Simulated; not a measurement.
**Bi2Te2Se (layers cut from the bulk crystal): band gap by G0W0 on PBE**

Aim: the quasiparticle gap of Bi2Te2Se (layers cut from the bulk crystal), starting from PBE.

Calculated with an electronic-structure code; PBE, then G0W0 on it, plane waves, PAW.

**1. Set-up**

The cell holds 5 atoms: 2 Te, 2 Bi and 1 Se. Its edges and angles: a = 4.271 Å, b = 4.271 Å, c = 37.700 Å, α = 90.0°, β = 90.0°, γ = 120.0°. It derives from Bi2Te2Se. Vacuum lies along c.

The structure was relaxed with PBE-D3(BJ). The runs that relaxed it are not among those shown. Spin-orbit coupling is left out unless a step names it. The Coulomb interaction is cut off across the vacuum.

**2. The PBE band structure**

Levels along a band path, at the cheap level, show where the edges lie and whether the meshes to come will hold them.

This step: DFT, PBE, plane waves, PAW; PAW set soft_1.

input.yaml reads:

```yaml
crystal:
  lattice:
    - [4.2708681807, 0.0, 0.0]
    - [-2.1354340904, 3.6986803407, 0.0]
    - [0.0, 0.0, 37.7]
  atoms:
    - { symbol: Te, position: [0.2195947973, 0.4391895927, 0.4036221036] }
    - { symbol: Bi, position: [0.5529281307, 0.1058562593, 0.4509186081] }
    - { symbol: Se, position: [0.886261464, 0.772522926, 0.5] }
    - { symbol: Bi, position: [0.2195947973, 0.4391895927, 0.5490813919] }
    - { symbol: Te, position: [0.5529281307, 0.1058562593, 0.5963778964] }
  periodic: [true, true, false]
kpoints:
  mp_grid: { grid: [6, 6, 1] }
  band_path:
    path:
      - [0, 0, 0]
      - [0.5, 0, 0]
      - [0.3333333333333, 0.3333333333333, 0]
      - [0, 0, 0]
    npoints: 10
hamiltonian:
  xc: pbe
  pseudopotentials: { kind: paw, paw: { folder: soft_1 } }
scf:
  occupations: { method: fermi_dirac, width: 0.02 }
  n_extra_bands: 5
output:
  eigenvalues: true
  write_density: true
  write_potential: true
  elf: true
  volumetric_format: npy
```

Started as:

```console
> dft run input.yaml --threads 4 --pin off --max-ram 17510MiB --backend cpu --events-out ev --progress --plain --runs-dir out
```

Numbers of over 12 decimals in the logs are rounded to 6 here.

Log:

```text
scf.n_extra_bands = 5 over 39 filled bands (N_el = 78.0): the run solves 44 bands
Engine: dft, x86_64-unknown-linux-gnu
Pseudopotentials: kind: paw
Pseudopotential: Te, paw, valence charge 16, recommended cutoff 420 eV (normal), soft_1/Te.paw
Pseudopotential: Bi, paw, valence charge 15, recommended cutoff 420 eV (normal), soft_1/Bi.paw
Pseudopotential: Se, paw, valence charge 16, recommended cutoff 420 eV (normal), soft_1/Se.paw
Functional definition: PBE
  parameter kappa = 0.804
  parameter beta = 0.066725
  exchange = pbe_x(kappa = kappa, mu = beta*pi^2/3)
  correlation = pbe_c(beta = beta)
Crystal: 5 atoms, lattice volume = 595.531 Å³
Basis set: ecut = 420 eV, 11639 PW (Γ)
Bands: 44, of which v1, the nominal top of the filled ones, is band 39 counted from 1 (38 counted from 0)
Symmetry: 12 space group operations
Space group: P-3m1 (ITA 164), of the structure as read, at distance tolerance 8.4e-5 Å
k-points: 7 of 36
Non-local potential: Te, projectors of the file, l = 0: 2, l = 1: 2, l = 2: 2, l = 3: 1
Non-local potential: Bi, projectors of the file, l = 0: 2, l = 1: 2, l = 2: 2, l = 3: 1
Non-local potential: Se, projectors of the file, l = 0: 2, l = 1: 2, l = 2: 3, l = 3: 1
PAW form: soft (Blöchl's): semilocal exchange-correlation on the pseudo side does not see the compensation charge
PAW one-centre angular grid: Te, 590 points (default); XC on 64 Gauss nodes
PAW one-centre angular grid: Bi, 590 points (default); XC on 64 Gauss nodes
PAW one-centre angular grid: Se, 590 points (default); XC on 64 Gauss nodes
Initial density: superposition of atomic densities (neutral atoms: chi_scale 0, normalization atom)
Initial wavefunctions: pseudopotential atomic-orbital guess
Functional: x = pbe(κ = 0.804, μ = 0.219515), c = pbe(β = 0.066725)
iter 1 solved again at ethr=2.54e-3 eV; its pass at ethr=3.10e-3 eV (dr2=1.98e0 eV) is discarded
SCF iter   1: F=—  HF=-44229.615862 eV  |F-HF|=—  |Δ(HF+E_count)|=         —  Δρ=1.22e-2  dr2=1.99e0  ethr=2.54e-3  ⟨swp⟩=1.0  Hψ=2130  notcnv=0
preconditioner: auto → Resta (q_TF=auto, 1.944 Å⁻¹)  ε∞=2.0  [insulator: Δε(μ)=1.370 eV  Ē_g=7.957 eV  σ=0.020 eV  W_gap=1.00  n_scr=88 (ndim 8)  ℏωp=8.1 eV  f_vac=0.704  D(μ)=0.00/eV (n_scr^D=0)  ε∞_Penn≈2.0  vacuum switching on, ρ_ref=4.6e-3 e/Å³]
SCF iter   2: F=—  HF=-44229.188842 eV  |F-HF|=—  |Δ(HF+E_count)|=   4.27e-1  Δρ=4.75e-3  dr2=5.32e-1  ethr=2.54e-3  ⟨swp⟩=4.0  Hψ=564  notcnv=0
SCF iter   3: F=—  HF=-44229.204319 eV  |F-HF|=—  |Δ(HF+E_count)|=   1.55e-2  Δρ=4.17e-3  dr2=7.00e-1  ethr=6.82e-4  ⟨swp⟩=4.0  Hψ=546  notcnv=0  defer=6
SCF iter   4: F=—  HF=-44229.138175 eV  |F-HF|=—  |Δ(HF+E_count)|=   6.61e-2  Δρ=1.97e-3  dr2=2.84e-2  ethr=6.82e-4  ⟨swp⟩=3.4  Hψ=459  notcnv=0  defer=6
SCF iter   5: F=—  HF=-44229.138863 eV  |F-HF|=—  |Δ(HF+E_count)|=   6.88e-4  Δρ=4.60e-4  dr2=9.67e-4  ethr=3.65e-5  ⟨swp⟩=3.3  Hψ=539  notcnv=0  defer=6
SCF iter   6: F=—  HF=-44229.139225 eV  |F-HF|=—  |Δ(HF+E_count)|=   3.63e-4  Δρ=1.06e-4  dr2=5.41e-5  ethr=1.24e-6  ⟨swp⟩=3.6  Hψ=654  notcnv=0  defer=6
SCF iter   7: F=—  HF=-44229.139114 eV  |F-HF|=—  |Δ(HF+E_count)|=   1.12e-4  Δρ=2.64e-5  dr2=4.21e-6  ethr=6.94e-8  ⟨swp⟩=3.1  Hψ=637  notcnv=0  defer=6
SCF iter   8: F=—  HF=-44229.139118 eV  |F-HF|=—  |Δ(HF+E_count)|=   4.54e-6  Δρ=5.69e-6  dr2=3.63e-7  ethr=5.40e-9  ⟨swp⟩=2.6  Hψ=466  notcnv=0  defer=6
SCF iter   9: F=-44229.139119 eV  HF=-44229.139119 eV  |F-HF|=1.99e-8  |Δ(HF+E_count)|=   3.19e-7  Δρ=1.76e-6  dr2=1.57e-8  ethr=1.28e-10  ⟨swp⟩=12.6  Hψ=1053  notcnv=0
SCF 1 converged in 9 iterations: F = -44229.139119 eV  dr2 = 1.57e-8
  greatest PAW one-centre occupation: 1.000 electrons in one spin orbital (limit 2), on the Se atom at site 2 (counted from 0), in its partial waves of l = 2
NSCF: frozen V_eff on 31 k-points
WARN: The output density's exchange-correlation potential varies sharply where the density is thin. Do not read a vacuum level from v_tot or v_xc, or from such a field of the output density. On a cell that repeats whose density bears no net charge and no dipole along the vacuum's axis use v_es (v_loc + v_h of the components); under efield.dipole_correction with no amplitude use v_es + v_field, which holds any externa [...]
SCF converged after 9 iterations
Free energy (F): -44229.139119 eV
Harris-Foulkes:  -44229.139119 eV  (|F-HF|=1.99e-8)
Internal energy: -44229.139119 eV  (E = F + TS)
E sigma→0 (E₀):  -44229.139119 eV
Fermi energy:    -4.981708 eV
--- Per-component energies (eV) ---
  E_band       = -2199.138587
  E_kinetic    = 958.540488
  E_local      = -231076.784401  (includes V_loc(G=0)·N_el)
  E_nonlocal   = 594.693406
  E_hartree    = 114722.488861
  E_xc         = -634.123429
  E_vxc        = -556.934485  (∫ρ·V_xc dr)
  E_paw        = -32795.313475  (= ΣΔE_a)
  E_vpaw       = -1563.636202  (= ΣTr[D̂ρ^β])
  E_aug_tail   = 0.000234  (compensation charges beyond the density's cutoff)
  E_ewald      = 104001.359198
  E_smearing   = -0.000000  (= −TS)
  E_closure    = -0.000000  (closes the sum)
  Σ components = -44229.139119   (vs F -44229.139119, Δ=0.00e0)
--- Band table (eV; the first three rows and the last of 7) ---
  k-point 0: bands = [... 35 lower, -6.0002, -5.7777, -5.7054, -5.7054, -4.4444, -3.5959, -3.5959, -2.8684, ... 1 higher]
  k-point 1: bands = [... 35 lower, -6.3461, -5.7884, -5.7660, -5.5552, -3.8540, -3.2190, -3.0781, -2.5325, ... 1 higher]
  k-point 2: bands = [... 35 lower, -6.9197, -6.4444, -5.9502, -5.7795, -3.8012, -2.9133, -2.7309, -2.0770, ... 1 higher]
  k-point 6: bands = [... 35 lower, -7.6010, -6.6950, -5.8539, -5.8539, -3.5076, -2.4497, -2.4497, -1.6098, ... 1 higher]
```

The job ended after 5.7 s (4 threads of Intel Xeon 6975P-C (Granite Rapids), shared host; peak memory 1.1 GiB).

This step gave:

```
filled bands                    : 39
gap                             : 0.9327 eV
valence top at                  : k = (0.067, 0.067, 0.000)
conduction bottom at            : Γ
least direct gap                : 1.250 eV
cell height                     : 37.7 Å
thickness between outer atoms   : 7.267 Å
ionisation potential (top face) : 5.377 eV
electron affinity (top face)    : 4.444 eV
```

The gap is indirect, with the least direct gap 0.32 eV higher.

The electronic bands at the labelled points (eV, zero at the top of the highest nominally filled band):

| point | band 36 | band 37 | band 38 | band 39 | band 40 | band 41 | band 42 | band 43 |
| --- | --- | --- | --- | --- | --- | --- | --- | --- |
| Γ | -0.62 | -0.40 | -0.33 | -0.33 | 0.93 | 1.78 | 1.78 | 2.51 |
| halfway | -1.28 | -1.03 | -0.47 | -0.11 | 1.46 | 2.37 | 2.79 | 3.07 |
| M | -1.78 | -1.08 | -0.70 | -0.67 | 1.66 | 2.40 | 2.47 | 3.40 |
| halfway | -2.03 | -1.05 | -0.81 | -0.35 | 2.18 | 2.23 | 2.73 | 3.67 |
| K | -2.22 | -1.32 | -0.48 | -0.48 | 1.87 | 2.93 | 2.93 | 3.77 |
| halfway | -1.41 | -0.85 | -0.34 | -0.27 | 2.05 | 2.19 | 2.55 | 3.23 |
| Γ | -0.62 | -0.40 | -0.33 | -0.33 | 0.93 | 1.78 | 1.78 | 2.51 |

Electrostatic potential energy in the ca plane at fractional y = 0.106, with atoms of Bi and Te within 0.2 Å of it. With pseudopotentials it is smooth inside the atoms' cores, unlike the true potential.

Ten even steps from '0' (-41 eV) to '9' (0 eV), each cell a mean:
```
99999999999999999998889999999999988888999999
99999999999999999999998877789999998888877899
99999999999999999999987411368999999998521378
99999999999999999999984000037999999986145238
99999999999999999999973000017899999984199517
99999999999999999999984000027999999985068327
99999999999999999999986200158999999987311258
99999999999999999999998765689999999888766789
99999999999999999998888888899999988888999999
99999999999999999988889999999888887778999999
99999999999999999988889999999888887778999999
```
Columns run along c (16.0 Å, from fractional 0.22 to 0.64 of the cell; values clipped at the 3rd and 97th percentile), rows up along a (4.3 Å). Atoms in or near the plane, at fractional coordinates: Bi at (0.45, 0.55), Te at (0.60, 0.55).

ELF in the ca plane at fractional y = 0.106, with atoms of Bi and Te within 0.2 Å of it. It is the smooth field of the valence electrons, not physical close to the nuclei.

Ten even steps from '0' (0.00) to '9' (0.77), each cell a mean:
```
00000000000000136788876422235776333333455543
00000000000000013567664444433454222346788888
00000000000000001123334455543221101357655789
00000000000000000001134422454200001366421379
00000000000000000000135322255200001465300169
00000000000000000001134422354200001466310269
00000000000000000122334544553111001367644689
00000000000000012455554445432333112347877899
00000000000000135788775432224665323334567765
00000000000000247888876421136886434433222110
00000000000001247898877421147887434433211100
```
Columns run along c (16.0 Å, from fractional 0.22 to 0.64 of the cell), rows up along a (4.3 Å). Atoms in or near the plane, at fractional coordinates: Bi at (0.45, 0.55), Te at (0.60, 0.55).

**3. One-shot GW**

G0W0 replaces the xc potential by the self-energy, built once from these orbitals. Only a window of levels is corrected, while the sums run over the empty bands that the input names. This step takes PAW set soft_1 files.

This step: G0W0 on PBE, plane waves, PAW; PAW set soft_1.

input.yaml, the sections that differ from step 2:

```yaml
kpoints:
  mp_grid: { grid: [6, 6, 1] }
scf:
  occupations: { method: fixed }
  convergence: { dr2_threshold: 1.0e-10 }
gw:
  n_empty_bands: 708
  ecut_chi: 65.0
  qp_bands: [v2, c2]
  qp_kpoints: band_edges
  screening: { model: contour_deformation }
# crystal, hamiltonian: as in step 2
# output: removed
```

Log:

```text
[...]
Crystal: 5 atoms, lattice volume = 595.531 Å³
Basis set: ecut = 420 eV, 11639 PW (Γ)
Bands: 47, of which v1, the nominal top of the filled ones, is band 39 counted from 1 (38 counted from 0)
Symmetry: 12 space group operations
[...]
k-points: 7 of 36
[...]
SCF iter  11: F=-44229.139119 eV  HF=-44229.139119 eV  |F-HF|=5.82e-11  |Δ(HF+E_count)|=   1.03e-9  Δρ=1.09e-7  dr2=8.48e-11  ethr=1.00e-12  ⟨swp⟩=26.3  Hψ=2221  notcnv=0
SCF 1 converged in 11 iterations: F = -44229.139119 eV  dr2 = 8.48e-11
[...]
NSCF: frozen V_eff on 7 k-points
G₀W₀ screening: q 1/7
[... further progress lines ...]
SCF converged after 11 iterations
Free energy (F): -44229.139119 eV
[...]
Internal energy: -44229.139119 eV  (E = F + TS)
E sigma→0 (E₀):  -44229.139119 eV
Fermi energy:    -5.555144 eV
[...]
--- Band table (eV; the first three rows and the last of 7) ---
  k-point 0: bands = [... 35 lower, -6.0002, -5.7776, -5.7054, -5.7054, -4.4444, -3.5959, -3.5959, -2.8684, ... 4 higher]
  k-point 1: bands = [... 35 lower, -6.3460, -5.7884, -5.7660, -5.5551, -3.8540, -3.2190, -3.0781, -2.5325, ... 4 higher]
  k-point 2: bands = [... 35 lower, -6.9197, -6.4444, -5.9502, -5.7794, -3.8012, -2.9133, -2.7309, -2.0770, ... 4 higher]
  k-point 6: bands = [... 35 lower, -7.6010, -6.6949, -5.8539, -5.8539, -3.5076, -2.4497, -2.4497, -1.6097, ... 4 higher]
--- G₀W₀: contour deformation, 7 samples at zero and on the imaginary axis and 2 off it, 36 q-points, 708 empty bands' worth ---
  eigenvalues of the whole cell's RPA ε∞ on this k-mesh (on a slab, of 1 + 4πα/V) = 1.2489, 6.7679, 6.7679; static W/v taken at q = 0 is 0.325218
  bands read: the sum over 747 bands ends inside a degenerate multiplet in 1 slot, whose members it reads at an even weight; the widest, k=0: bands 747 to 748 (counted from 1) at 1/2 each
  gw.qp_kpoints: band_edges: 7 of 7 stored k-points solved, in 1 pass; an edge of the gap read off the rows below is read off those points alone
    ik  band        ε_KS         Σx   Σc(E_QP)       V_xc       Z   E_QP_lin       E_QP  E_QP is
     0    38     -5.7054   -15.6799     1.2599   -14.1391  0.7113    -5.9891    -5.9863  root
     0    39     -5.7054   -15.6799     1.2599   -14.1391  0.7113    -5.9891    -5.9863  root
     0    40     -4.4444    -9.5207    -2.8460   -12.5942  0.7465    -4.2155    -4.2169  root
     0    41     -3.5959   -10.2208    -2.7967   -13.2671  0.7320    -3.3443    -3.3462  root
     1    38     -5.7660   -15.8656     1.3854   -14.2059  0.7095    -6.0430    -6.0403  root
     1    39     -5.5551   -15.5719     1.0980   -14.2501  0.7165    -5.7806    -5.7790  root
     1    40     -3.8540    -9.8135    -2.8648   -12.9212  0.7378    -3.6092    -3.6110  root
     1    41     -3.2190   -10.3989    -2.9327   -13.6101  0.7276    -2.9380    -2.9406  root
     2    38     -5.9502   -15.8929     1.5209   -14.0885  0.7062    -6.2367    -6.2336  root
     2    39     -5.7794   -14.9713     0.9798   -13.7625  0.7158    -6.0103    -6.0085  root
     2    40     -3.8012    -9.5595    -2.8596   -12.6406  0.7384    -3.5783    -3.5798  root
     2    41     -2.9133   -10.2747    -3.0750   -13.6389  0.7226    -2.6209    -2.6241  root
     3    38     -6.0810   -15.1348     1.2766   -13.5855  0.7082    -6.3565    -6.3536  root
     3    39     -6.0520   -15.8813     1.5773   -14.0134  0.7045    -6.3459    -6.3425  root
     3    40     -3.7143    -9.3136    -2.9679   -12.5009  0.7376    -3.4934    -3.4949  root
     3    41     -2.9737    -9.0220    -3.1086   -12.3548  0.7285    -2.7477    -2.7495  root
     4    38     -5.7162   -15.3009     1.0673   -14.0073  0.7149    -5.9443    -5.9425  root
     4    39     -5.6455   -15.6329     1.1363   -14.2608  0.7144    -5.8832    -5.8813  root
     4    40     -3.3245   -10.0413    -3.0209   -13.3437  0.7317    -3.0405    -3.0430  root
     4    41     -3.1855    -9.9717    -2.9725   -13.2062  0.7298    -2.9212    -2.9236  root
     5    38     -6.1281   -15.6159     1.5625   -13.7652  0.7033    -6.4197    -6.4163  root
     5    39     -5.6772   -15.5755     1.1476   -14.1989  0.7144    -5.9081    -5.9063  root
     5    40     -3.3431    -9.3866    -3.0057   -12.6305  0.7329    -3.1032    -3.1050  root
     5    41     -3.0142    -9.7430    -3.1486   -13.1623  0.7258    -2.7408    -2.7435  root
     6    38     -5.8539   -15.5758     1.3379   -13.9827  0.7101    -6.1114    -6.1090  root
     6    39     -5.8539   -15.5758     1.3379   -13.9827  0.7101    -6.1114    -6.1090  root
     6    40     -3.5076    -9.1974    -2.9800   -12.4044  0.7332    -3.2789    -3.2806  root
     6    41     -2.4497    -9.8229    -3.3678   -13.4941  0.7154    -2.1426    -2.1463  root
```

Wall time 5.5 min (4 threads); peak memory 6.8 GiB; 21 min of CPU time.

This step gave:

```
bands summed                                 : 747
plane waves in the screening matrix          : 703
q-points in the mesh                         : 36
G0W0 gap on the mesh                         : 1.562 eV
k of the valence top                         : 0, 0.1667, 0
k of the conduction bottom                   : 0, 0, 0
starting gap on the mesh                     : 1.111 eV
Z at the valence top                         : 0.7165
Z at the conduction bottom                   : 0.7465
least direct G0W0 gap on the computed points : 1.769 eV
```

The gap on the mesh goes from 1.11 eV to 1.56 eV, a correction of +0.45 eV. Between the two edge states, bare exchange in place of the xc potential would open the gap by 4.40 eV, and correlation takes back 3.94 eV. The start differs from the 0.93 eV found before because this mesh misses an edge.

(Part 1 of 2 ends here.)

[Paths, hosts, dates, memory and timing lines, banners, echoed tables and standing remarks are left out of the program output.]

[Logs are printed without paths, hosts, clocks, repeated set-up lines and the standing remarks that a program may print on its own settings, such as how far it seeks lower states.]

[Runs of the session that timed out or met a known fault of the program may be left out.]

[Cells called generated may have been cut or substituted from an entry of the Crystallography Open Database or the Materials Project.]

[Hosts, paths, dates, database ids (printed as entryN), source tags and the programs' standing remarks are cut or masked in the printed files.]
